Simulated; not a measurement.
# P_F in LiF (Fm-3m), charge 0

Wanted: the geometry of P_F at charge 0 in LiF (Fm-3m), and the states that it brings. We take a cell of 54 host atoms with 1 F taken out and 1 P put in.

Program: an electronic-structure code. Level of theory: plane-wave PAW DFT, PBEsol; relaxation and single points of a defect supercell. Results are calculated unless marked as measured.

## Step 1: The structure

The cell holds 54 atoms: 27 Li, 26 F and 1 P. Its edges and angles: a = 8.499 Å, b = 8.499 Å, c = 8.499 Å, α = 60.0°, β = 60.0°, γ = 60.0°. It derives from LiF (space group Fm-3m). Nearest the centre at fractional (0.500, 0.500, 0.500): P28 at 0.00 Å, Li29 at 2.00 Å, Li35 at 2.00 Å, Li51 at 2.00 Å, Li47 at 2.00 Å, Li45 at 2.00 Å, Li33 at 2.00 Å, F12 at 2.83 Å.

The host's dielectric constants go in as inputs: 2.09 for the electrons alone, 9.46 with the ions, from a response run on this crystal (DFPT, PBEsol) at that run's own cell.

The cell's shortest repeat is 8.5 Å.

## Step 2: Relaxing the atoms, PBEsol

Each atom starts 0.05 Å or so off its site in a random direction: a symmetric start keeps its symmetry, and would miss off-centre moves and Jahn–Teller distortions. Forces are taken at one point at (¼, ¼, ¼).

A first try with fixed occupations did not converge (100 cycles in all, 21 s). This run has a Fermi–Dirac width of 0.01 eV.

q0.relax_smeared/input.yaml

```yaml
crystal:
  lattice:
    - [0.0, 6.00988155, 6.00988155]
    - [6.00988155, 0.0, 6.00988155]
    - [6.00988155, 6.00988155, 0.0]
  atoms:
    - { symbol: Li, position: [0.0, 0.0, 0.0] }
    - { symbol: F, position: [0.16666667, 0.16666667, 0.16666667] }
    - { symbol: Li, position: [0.0, 0.0, 0.33333333] }
    - { symbol: F, position: [0.16666667, 0.16666667, 0.5] }
    - { symbol: Li, position: [0.0, 0.0, 0.66666667] }
    - { symbol: F, position: [0.16666667, 0.16666667, 0.83333333] }
    - { symbol: Li, position: [0.0, 0.33333333, 0.0] }
    - { symbol: F, position: [0.16666667, 0.5, 0.16666667] }
    - { symbol: Li, position: [0.0, 0.33333333, 0.33333333] }
    - { symbol: F, position: [0.16666667, 0.5, 0.5] }
    - { symbol: Li, position: [0.0, 0.33333333, 0.66666667] }
    - { symbol: F, position: [0.16666667, 0.5, 0.83333333] }
    - { symbol: Li, position: [0.0, 0.66666667, 0.0] }
    - { symbol: F, position: [0.16666667, 0.83333333, 0.16666667] }
    - { symbol: Li, position: [0.0, 0.66666667, 0.33333333] }
    - { symbol: F, position: [0.16666667, 0.83333333, 0.5] }
    - { symbol: Li, position: [0.0, 0.66666667, 0.66666667] }
    - { symbol: F, position: [0.16666667, 0.83333333, 0.83333333] }
    - { symbol: Li, position: [0.33333333, 0.0, 0.0] }
    - { symbol: F, position: [0.5, 0.16666667, 0.16666667] }
    - { symbol: Li, position: [0.33333333, 0.0, 0.33333333] }
    - { symbol: F, position: [0.5, 0.16666667, 0.5] }
    - { symbol: Li, position: [0.33333333, 0.0, 0.66666667] }
    - { symbol: F, position: [0.5, 0.16666667, 0.83333333] }
    - { symbol: Li, position: [0.33333333, 0.33333333, 0.0] }
    - { symbol: F, position: [0.5, 0.5, 0.16666667] }
    - { symbol: Li, position: [0.33333333, 0.33333333, 0.33333333] }
    - { symbol: P, position: [0.5, 0.5, 0.5] }
    - { symbol: Li, position: [0.33333333, 0.33333333, 0.66666667] }
    - { symbol: F, position: [0.5, 0.5, 0.83333333] }
    - { symbol: Li, position: [0.33333333, 0.66666667, 0.0] }
    - { symbol: F, position: [0.5, 0.83333333, 0.16666667] }
    - { symbol: Li, position: [0.33333333, 0.66666667, 0.33333333] }
    - { symbol: F, position: [0.5, 0.83333333, 0.5] }
    - { symbol: Li, position: [0.33333333, 0.66666667, 0.66666667] }
    - { symbol: F, position: [0.5, 0.83333333, 0.83333333] }
    - { symbol: Li, position: [0.66666667, 0.0, 0.0] }
    - { symbol: F, position: [0.83333333, 0.16666667, 0.16666667] }
    - { symbol: Li, position: [0.66666667, 0.0, 0.33333333] }
    - { symbol: F, position: [0.83333333, 0.16666667, 0.5] }
    - { symbol: Li, position: [0.66666667, 0.0, 0.66666667] }
    - { symbol: F, position: [0.83333333, 0.16666667, 0.83333333] }
    - { symbol: Li, position: [0.66666667, 0.33333333, 0.0] }
    - { symbol: F, position: [0.83333333, 0.5, 0.16666667] }
    - { symbol: Li, position: [0.66666667, 0.33333333, 0.33333333] }
    - { symbol: F, position: [0.83333333, 0.5, 0.5] }
    - { symbol: Li, position: [0.66666667, 0.33333333, 0.66666667] }
    - { symbol: F, position: [0.83333333, 0.5, 0.83333333] }
    - { symbol: Li, position: [0.66666667, 0.66666667, 0.0] }
    - { symbol: F, position: [0.83333333, 0.83333333, 0.16666667] }
    - { symbol: Li, position: [0.66666667, 0.66666667, 0.33333333] }
    - { symbol: F, position: [0.83333333, 0.83333333, 0.5] }
    - { symbol: Li, position: [0.66666667, 0.66666667, 0.66666667] }
    - { symbol: F, position: [0.83333333, 0.83333333, 0.83333333] }
  host:
    repeats: [3, 3, 3]
    atoms:
      - { symbol: Li, position: [0.0, 0.0, 0.0] }
      - { symbol: F, position: [0.5, 0.5, 0.5] }
basis:
  ecutwfc: 420
  xc_grid: 2
hamiltonian:
  xc: pbesol
  pseudopotentials: { kind: paw, paw: { folder: soft_1 }, xc_functional: pbe }
kpoints:
  mp_grid: { grid: [1, 1, 1], shift: [0.25, 0.25, 0.25] }
scf:
  occupations: { method: fermi_dirac, width: 0.01 }
  max_iter: 100
output:
  forces: true
  charged_corrections:
    epsilon: 2.09
    static_epsilon: 9.46
    defect_position: [0.5, 0.5, 0.5]
relax:
  f_tol: 0.02
  max_steps: 80
  random_displacement: { amplitude: 0.05, seed: 640 }
checkpoint:
  write: "../q0.relax_smeared.run"
  compress: false
  write_wavefunctions: true
  write_every: 100000
```

Run with:

```console
dft run input.yaml --threads 4 --pin off --max-ram 7536MiB --backend cpu --events-out ev --progress --plain --runs-dir out
```

Numbers of over 12 decimals in the logs are rounded to 6 here.

The log of the run:

```text
[... repeated set-up lines and file paths are left out, and long positions are rounded to six places ...]
Engine: dft, aarch64-unknown-linux-gnu
Pseudopotentials: kind: paw
Pseudopotential: Li, paw, valence charge 3, recommended cutoff 420 eV (normal), soft_1/Li.paw
Pseudopotential: F, paw, valence charge 7, recommended cutoff 420 eV (normal), soft_1/F.paw
Pseudopotential: P, paw, valence charge 5, recommended cutoff 420 eV (normal), soft_1/P.paw
Functional definition: PBEsol
  exchange = pbesol_x
  correlation = pbesol_c
Crystal: 54 atoms, lattice volume = 434.138 Å³
Basis set: ecut = 420 eV, 8441 PW (Γ), exchange–correlation on 120×120×120 points (8 copies of the dense FFT grid, shifted against one another)
Bands: 188, of which v1, the nominal top of the filled ones, is band 134 counted from 1 (133 counted from 0)
Symmetry: 1 space group operations
k-points: 1
Non-local potential: Li, projectors of the file, l = 0: 3, l = 1: 2, l = 2: 1
Non-local potential: F, projectors of the file, l = 0: 2, l = 1: 2, l = 2: 1
Non-local potential: P, projectors of the file, l = 0: 2, l = 1: 2, l = 2: 1
PAW form: soft (Blöchl's): semilocal exchange-correlation on the pseudo side does not see the compensation charge
PAW frozen core: F, regenerated for the run's functional, and the local potential with it (the file was generated under x = pbe(κ = 0.804, μ = 0.219515), c = pbe(β = 0.066725))
PAW frozen core: P, regenerated for the run's functional, and the local potential with it (the file was generated under x = pbe(κ = 0.804, μ = 0.219515), c = pbe(β = 0.066725))
PAW one-centre angular grid: Li, 110 points (default); XC on 64 Gauss nodes
PAW one-centre angular grid: F, 110 points (default); XC on 64 Gauss nodes
PAW one-centre angular grid: P, 110 points (default); XC on 64 Gauss nodes
Initial density: superposition of atomic densities (chi_scale 0.1, normalization cell, long waves kept (reshape's long-wave potential 0.60 eV rms))
Initial wavefunctions: pseudopotential atomic-orbital guess
Functional: x = pbesol(κ = 0.804, μ = 0.123457), c = pbesol(β = 0.046)
SCF iter   1: F=—  HF=-27113.066365 eV  |F-HF|=—  |Δ(HF+E_count)|=         —  Δρ=9.58e-2  dr2=6.58e1  ethr=3.10e-3  ⟨swp⟩=6.0  Hψ=791  notcnv=0  defer=30
preconditioner: auto → Resta (q_TF=auto, 2.518 Å⁻¹)  ε∞=3.0  [insulator: Δε(μ)=0.110 eV  Ē_g=18.498 eV  σ=0.010 eV  W_gap=0.99  n_scr=112 (ndim 8)  ℏωp=26.1 eV  f_vac=0.000  D(μ)=1.63/eV (n_scr^D=0)  ε∞_Penn≈3.0]
SCF iter   2: F=—  HF=-27105.090082 eV  |F-HF|=—  |Δ(HF+E_count)|=    7.98e0  Δρ=4.00e-2  dr2=4.91e0  ethr=3.10e-3  ⟨swp⟩=3.0  Hψ=310  notcnv=0  defer=45
SCF iter   3: F=—  HF=-27105.488537 eV  |F-HF|=—  |Δ(HF+E_count)|=   3.98e-1  Δρ=2.45e-2  dr2=2.10e0  ethr=1.83e-3  ⟨swp⟩=2.0  Hψ=225  notcnv=0  defer=45
SCF iter   4: F=—  HF=-27105.323097 eV  |F-HF|=—  |Δ(HF+E_count)|=   1.65e-1  Δρ=1.98e-2  dr2=1.66e0  ethr=7.83e-4  ⟨swp⟩=2.0  Hψ=226  notcnv=0  defer=45
SCF iter   5: F=—  HF=-27105.358845 eV  |F-HF|=—  |Δ(HF+E_count)|=   3.57e-2  Δρ=1.84e-2  dr2=1.45e0  ethr=6.20e-4  ⟨swp⟩=2.0  Hψ=233  notcnv=0  defer=45
SCF iter   6: F=—  HF=-27105.357686 eV  |F-HF|=—  |Δ(HF+E_count)|=   1.16e-3  Δρ=2.04e-2  dr2=1.78e0  ethr=5.40e-4  ⟨swp⟩=1.0  Hψ=217  notcnv=0  defer=45
SCF iter   7: F=—  HF=-27105.253309 eV  |F-HF|=—  |Δ(HF+E_count)|=   1.04e-1  Δρ=5.50e-3  dr2=1.30e-1  ethr=5.40e-4  ⟨swp⟩=1.0  Hψ=143  notcnv=0  defer=45
SCF iter   8: F=—  HF=-27105.265464 eV  |F-HF|=—  |Δ(HF+E_count)|=   1.22e-2  Δρ=1.18e-2  dr2=6.03e-1  ethr=4.85e-5  ⟨swp⟩=2.0  Hψ=229  notcnv=0  defer=45
SCF iter   9: F=—  HF=-27105.265649 eV  |F-HF|=—  |Δ(HF+E_count)|=   1.85e-4  Δρ=1.02e-2  dr2=4.55e-1  ethr=4.85e-5  ⟨swp⟩=2.0  Hψ=229  notcnv=0  defer=45
SCF iter  10: F=—  HF=-27105.260790 eV  |F-HF|=—  |Δ(HF+E_count)|=   4.86e-3  Δρ=8.57e-3  dr2=3.19e-1  ethr=4.85e-5  ⟨swp⟩=1.0  Hψ=217  notcnv=0  defer=45
SCF iter  11: F=—  HF=-27105.253847 eV  |F-HF|=—  |Δ(HF+E_count)|=   6.94e-3  Δρ=3.98e-3  dr2=6.76e-2  ethr=4.85e-5  ⟨swp⟩=1.0  Hψ=143  notcnv=0  defer=45
SCF iter  12: F=—  HF=-27105.253293 eV  |F-HF|=—  |Δ(HF+E_count)|=   5.54e-4  Δρ=3.08e-3  dr2=4.03e-2  ethr=2.52e-5  ⟨swp⟩=2.0  Hψ=144  notcnv=0  defer=45
SCF iter  13: F=—  HF=-27105.254338 eV  |F-HF|=—  |Δ(HF+E_count)|=   1.04e-3  Δρ=4.58e-3  dr2=9.17e-2  ethr=1.50e-5  ⟨swp⟩=1.0  Hψ=143  notcnv=0  defer=45  recentre
SCF iter  14: F=—  HF=-27105.252537 eV  |F-HF|=—  |Δ(HF+E_count)|=   1.80e-3  Δρ=1.05e-3  dr2=4.65e-3  ethr=1.50e-5  ⟨swp⟩=1.0  Hψ=143  notcnv=0  defer=45
SCF iter  15: F=—  HF=-27105.253038 eV  |F-HF|=—  |Δ(HF+E_count)|=   5.02e-4  Δρ=1.70e-3  dr2=1.27e-2  ethr=1.73e-6  ⟨swp⟩=2.0  Hψ=149  notcnv=0  defer=45
SCF iter  16: F=—  HF=-27105.252788 eV  |F-HF|=—  |Δ(HF+E_count)|=   2.51e-4  Δρ=1.69e-4  dr2=1.40e-4  ethr=1.73e-6  ⟨swp⟩=1.0  Hψ=143  notcnv=0  defer=45
SCF iter  17: F=—  HF=-27105.252785 eV  |F-HF|=—  |Δ(HF+E_count)|=   3.05e-6  Δρ=1.39e-4  dr2=8.58e-5  ethr=5.22e-8  ⟨swp⟩=2.0  Hψ=146  notcnv=0  defer=45
SCF iter  18: F=—  HF=-27105.252787 eV  |F-HF|=—  |Δ(HF+E_count)|=   2.14e-6  Δρ=2.16e-4  dr2=2.01e-4  ethr=3.20e-8  ⟨swp⟩=1.0  Hψ=143  notcnv=0  defer=45  recentre
SCF iter  19: F=—  HF=-27105.252784 eV  |F-HF|=—  |Δ(HF+E_count)|=   3.29e-6  Δρ=8.70e-5  dr2=3.62e-5  ethr=3.20e-8  ⟨swp⟩=1.0  Hψ=143  notcnv=0  defer=45
SCF iter  20: F=-27105.252779 eV  HF=-27105.252783 eV  |F-HF|=3.87e-6  |Δ(HF+E_count)|=   8.42e-7  Δρ=3.15e-5  dr2=5.39e-6  ethr=3.73e-9  ⟨swp⟩=2.0  Hψ=417  notcnv=0
SCF 1 converged in 20 iterations: F = -27105.252779 eV  dr2 = 5.39e-6
  greatest PAW one-centre occupation: 1.000 electrons in one spin orbital (limit 2), on the Li atom at site 28 (counted from 0), in its partial waves of l = 0
relax step   1: F+E_penalty+E_count = -27105.25277892 eV  Δ(F+E_penalty+E_count) = +0.000e0 eV  max|allowed force component| = 3.448e0 eV/Å  Δτ_max = 0.0000 Å  (20 SCF iters, dr2 threshold 1.00e-5 eV, accepted)
[... the SCF cycles and remarks between the steps are left out from here to the last step ...]
relax step   2: F+E_penalty+E_count = -27106.70979715 eV  Δ(F+E_penalty+E_count) = -1.457e0 eV  max|allowed force component| = 2.017e0 eV/Å  Δτ_max = 0.1071 Å  (19 SCF iters, dr2 threshold 1.00e-4 eV, accepted)
relax step   3: F+E_penalty+E_count = -27107.63099105 eV  Δ(F+E_penalty+E_count) = -9.212e-1 eV  max|allowed force component| = 1.936e-1 eV/Å  Δτ_max = 0.1695 Å  (21 SCF iters, dr2 threshold 1.00e-4 eV, accepted)
relax step   4: F+E_penalty+E_count = -27107.57367276 eV  Δ(F+E_penalty+E_count) = +5.732e-2 eV  max|allowed force component| = 3.779e-1 eV/Å  Δτ_max = 0.1855 Å  (14 SCF iters, dr2 threshold 2.34e-6 eV, rejected (line search))
relax step   5: F+E_penalty+E_count = -27107.65619721 eV  Δ(F+E_penalty+E_count) = -2.521e-2 eV  max|allowed force component| = 5.782e-2 eV/Å  Δτ_max = 0.0560 Å  (24 SCF iters, accepted)
relax step   6: F+E_penalty+E_count = -27107.66038850 eV  Δ(F+E_penalty+E_count) = -4.191e-3 eV  max|allowed force component| = 6.339e-2 eV/Å  Δτ_max = 0.1000 Å  (18 SCF iters, accepted)
SCF iter   1: F=—  HF=-27107.704971 eV  |F-HF|=—  |Δ(HF+E_count)|=         —  Δρ=2.00e-2  dr2=1.91e0  ethr=3.91e-4  ⟨swp⟩=4.0  Hψ=390  notcnv=0  defer=31
SCF iter   2: F=—  HF=-27107.802696 eV  |F-HF|=—  |Δ(HF+E_count)|=   9.77e-2  Δρ=1.48e-2  dr2=9.28e-1  ethr=3.91e-4  ⟨swp⟩=2.0  Hψ=304  notcnv=0  defer=44
SCF iter   3: F=—  HF=-27107.827274 eV  |F-HF|=—  |Δ(HF+E_count)|=   2.46e-2  Δρ=1.90e-2  dr2=1.58e0  ethr=3.46e-4  ⟨swp⟩=2.0  Hψ=230  notcnv=0  defer=45
SCF iter   4: F=—  HF=-27107.723961 eV  |F-HF|=—  |Δ(HF+E_count)|=   1.03e-1  Δρ=1.16e-2  dr2=5.88e-1  ethr=3.46e-4  ⟨swp⟩=1.0  Hψ=143  notcnv=0  defer=45
SCF iter   5: F=—  HF=-27107.736202 eV  |F-HF|=—  |Δ(HF+E_count)|=   1.22e-2  Δρ=1.64e-2  dr2=1.20e0  ethr=2.19e-4  ⟨swp⟩=2.0  Hψ=224  notcnv=0  defer=45
SCF iter   6: F=—  HF=-27107.689219 eV  |F-HF|=—  |Δ(HF+E_count)|=   4.70e-2  Δρ=1.28e-2  dr2=7.34e-1  ethr=2.19e-4  ⟨swp⟩=1.0  Hψ=217  notcnv=0  defer=45
SCF iter   7: F=—  HF=-27107.666314 eV  |F-HF|=—  |Δ(HF+E_count)|=   2.29e-2  Δρ=3.91e-3  dr2=6.81e-2  ethr=2.19e-4  ⟨swp⟩=1.0  Hψ=143  notcnv=0  defer=45
SCF iter   8: F=—  HF=-27107.666951 eV  |F-HF|=—  |Δ(HF+E_count)|=   6.37e-4  Δρ=4.68e-3  dr2=9.85e-2  ethr=2.54e-5  ⟨swp⟩=1.0  Hψ=143  notcnv=0  defer=45
SCF iter   9: F=—  HF=-27107.665534 eV  |F-HF|=—  |Δ(HF+E_count)|=   1.42e-3  Δρ=3.23e-3  dr2=4.70e-2  ethr=2.54e-5  ⟨swp⟩=1.0  Hψ=143  notcnv=0  defer=45
SCF iter  10: F=—  HF=-27107.665876 eV  |F-HF|=—  |Δ(HF+E_count)|=   3.42e-4  Δρ=1.47e-3  dr2=9.38e-3  ethr=1.75e-5  ⟨swp⟩=2.0  Hψ=148  notcnv=0  defer=45
SCF iter  11: F=—  HF=-27107.664776 eV  |F-HF|=—  |Δ(HF+E_count)|=   1.10e-3  Δρ=7.84e-4  dr2=2.79e-3  ethr=3.50e-6  ⟨swp⟩=2.0  Hψ=227  notcnv=0  defer=45
SCF iter  12: F=—  HF=-27107.664729 eV  |F-HF|=—  |Δ(HF+E_count)|=   4.64e-5  Δρ=5.01e-4  dr2=1.14e-3  ethr=1.04e-6  ⟨swp⟩=1.0  Hψ=143  notcnv=0  defer=45
SCF iter  13: F=—  HF=-27107.664753 eV  |F-HF|=—  |Δ(HF+E_count)|=   2.39e-5  Δρ=5.01e-4  dr2=1.14e-3  ethr=4.24e-7  ⟨swp⟩=1.0  Hψ=143  notcnv=0  defer=45
SCF iter  14: F=—  HF=-27107.664743 eV  |F-HF|=—  |Δ(HF+E_count)|=   1.03e-5  Δρ=1.26e-4  dr2=7.11e-5  ethr=4.24e-7  ⟨swp⟩=1.0  Hψ=143  notcnv=0  defer=45
SCF iter  15: F=—  HF=-27107.665003 eV  |F-HF|=—  |Δ(HF+E_count)|=   2.60e-4  Δρ=5.34e-5  dr2=1.30e-5  ethr=2.65e-8  ⟨swp⟩=1.0  Hψ=143  notcnv=0  defer=45
SCF iter  16: F=—  HF=-27107.665003 eV  |F-HF|=—  |Δ(HF+E_count)|=   2.32e-7  Δρ=2.55e-5  dr2=2.90e-6  ethr=4.84e-9  ⟨swp⟩=2.0  Hψ=223  notcnv=0  defer=45
SCF iter  17: F=—  HF=-27107.665002 eV  |F-HF|=—  |Δ(HF+E_count)|=   1.86e-7  Δρ=2.57e-5  dr2=3.04e-6  ethr=1.08e-9  ⟨swp⟩=2.0  Hψ=223  notcnv=0  defer=45
SCF iter  18: F=-27107.665002 eV  HF=-27107.665002 eV  |F-HF|=5.25e-8  |Δ(HF+E_count)|=   5.82e-8  Δρ=4.07e-6  dr2=8.35e-8  ethr=3.73e-11  ⟨swp⟩=3.0  Hψ=552  notcnv=0
SCF 7 converged in 18 iterations: F = -27107.665002 eV  dr2 = 8.35e-8
relax step   7: F+E_penalty+E_count = -27107.66500223 eV  Δ(F+E_penalty+E_count) = -4.614e-3 eV  max|allowed force component| = 1.406e-2 eV/Å  Δτ_max = 0.0223 Å  (18 SCF iters, accepted)
NSCF: frozen V_eff on 1 k-points
the band table was solved once a step of the walk had ended and its energy, with any forces and stress, was formed, with the checks that follow a solve (836 applications of the Hamiltonian). They found nothing against the state; [...]
SCF converged after 18 iterations
Free energy (F): -27107.665002 eV
Harris-Foulkes:  -27107.665002 eV  (|F-HF|=5.25e-8)
Internal energy: -27107.634902 eV  (E = F + TS)
E sigma→0 (E₀):  -27107.649952 eV
Entropy (-TS):   -0.030100 eV (-0.557 meV/atom)
Fermi energy:    5.468801 eV
--- Per-component energies (eV) ---
  E_band       = -3033.607595
  E_kinetic    = 5707.966720
  E_local      = -17222.093004  (includes V_loc(G=0)·N_el)
  E_nonlocal   = 1790.414456
  E_hartree    = 6000.459010
  E_xc         = -2316.226879
  E_vxc        = -2960.374580  (∫ρ·V_xc dr)
  E_paw        = -6311.578023  (= ΣΔE_a)
  E_vpaw       = -2350.464082  (= ΣTr[D̂ρ^β])
  E_aug_tail   = 0.025629  (compensation charges beyond the density's cutoff)
  E_ewald      = -14757.752416
  E_core_change = 1.149605  (= ΣΔE_core)
  E_smearing   = -0.030100  (= −TS)
  E_closure    = 0.000000  (closes the sum)
  Σ components = -27107.665002   (vs F -27107.665002, Δ=0.00e0)
--- Forces (eV/Å), atoms counted from 1 ---
  atom   1  Li     0.00060194    -0.00019304     0.00252469
  atom   2  F     -0.00008960     0.00031027    -0.00017053
  [... 7 atoms left out ...]
  atom  10  F      0.00669401    -0.00235464    -0.00207787
  [... 13 atoms left out ...]
  atom  24  F     -0.00015665    -0.00956639     0.01163028
  [... 3 atoms left out ...]
  atom  28  P     -0.00025657     0.00005196     0.00053922
  atom  29  Li    -0.00042867     0.00195790     0.00889069
  [... 2 atoms left out ...]
  atom  32  F     -0.00027918     0.00972728    -0.00916330
  atom  33  Li    -0.00002690     0.00821036     0.00307302
  [... 1 atom left out ...]
  atom  35  Li    -0.00907214     0.00080738     0.00011422
  [... 9 atoms left out ...]
  atom  45  Li     0.00723958    -0.00214259    -0.00034376
  [... 1 atom left out ...]
  atom  47  Li     0.00121740    -0.00876531    -0.00108890
  [... 3 atoms left out ...]
  atom  51  Li     0.00124543    -0.00314822    -0.00638171
  [... 3 atoms left out ...]
  max |Σ_I F_I| component: 8.93e-6 eV/Å
--- Band table (eV) ---
  k-point 0: bands = ["-38.9139", "-38.8911", "-38.8806", "-38.8797", [... 180 left out ...] "18.3332", "18.6235", "18.8603", "18.8659"]
--- Relaxed structure (7 steps of the walk, 6 accepted, 0 SCFs on fresh bases) ---
  F+E_penalty+E_count = -27107.66500223 eV   max|allowed force component| = 1.406e-2 eV/Å
  atoms:
    - { symbol: Li, position: [0.000260, 1.6389823767331727e-5, -0.000336] }
    - { symbol: F, position: [0.166317, 0.165938, 0.165478] }
    [... 7 atoms left out ...]
    - { symbol: F, position: [0.154528, 0.498923, 0.498480] }
    [... 13 atoms left out ...]
    - { symbol: F, position: [0.500298, 0.161143, 0.838534] }
    [... 3 atoms left out ...]
    - { symbol: P, position: [0.500170, 0.500155, 0.499663] }
    - { symbol: Li, position: [0.312197, 0.312794, 0.672733] }
    [... 2 atoms left out ...]
    - { symbol: F, position: [0.500315, 0.838962, 0.160740] }
    - { symbol: Li, position: [0.312135, 0.673071, 0.312439] }
    [... 1 atom left out ...]
    - { symbol: Li, position: [0.326741, 0.687906, 0.687199] }
    [... 9 atoms left out ...]
    - { symbol: Li, position: [0.674068, 0.312220, 0.312190] }
    [... 1 atom left out ...]
    - { symbol: Li, position: [0.688398, 0.326825, 0.686807] }
    [... 3 atoms left out ...]
    - { symbol: Li, position: [0.688458, 0.687194, 0.326532] }
    [... 3 atoms left out ...]
```

Wall time 46 s (4 threads of Arm Neoverse V1, shared host); peak memory 0.8 GiB; 2.8 min of CPU time.

Step by step:

```csv
step,energy less that of the first step (eV),largest force component (eV/Å)
1,0.0000,3.4484
2,-1.4570,2.0169
3,-2.3782,0.1936
4,-2.3209,0.3779
5,-2.4034,0.0578
6,-2.4076,0.0634
7,-2.4122,0.0141
```

Relaxation step 4 was tried and not accepted.

The atoms that moved most (Å, from the sites as typed, ahead of the random displacement, the mean shift of all atoms taken out):

```csv
atom,dx,dy,dz,length
Li33,-0.085,-0.253,-0.091,0.282
Li29,-0.085,-0.090,-0.253,0.281
Li51,0.084,0.091,0.252,0.281
Li47,0.084,0.252,0.089,0.280
Li35,0.253,0.084,0.086,0.280
Li45,-0.252,-0.082,-0.085,0.278
F10,-0.014,-0.082,-0.082,0.116
F46,0.013,0.081,0.081,0.115
```

The largest force component ends at 0.0141 eV/Å, within the tolerance of 0.02 eV/Å. The energy fell by 2.41 eV, counted from the randomly displaced start.

Neighbours of P28 at the end:

```csv
atom,distance (Å)
Li35,2.259
Li33,2.259
Li51,2.259
Li29,2.259
Li45,2.259
Li47,2.259
F32,2.880
F24,2.881
F12,2.883
F16,2.883
F44,2.884
F40,2.885
```

[end of part 1 of 2]

[Logs are printed without paths, hosts, clocks, repeated set-up lines and the standing remarks that a program may print on its own settings, such as how far it seeks lower states.]

[Hosts, paths, dates, database ids (printed as entryN), source tags and the programs' standing remarks are cut or masked in the printed files.]

[A defect's name tells the site on which it was built; relaxed atoms can leave that site.]

[For some hosts the program warned that the k-mesh of the response run may be too coarse for force constants and the static dielectric constant; such warnings are not shown here.]
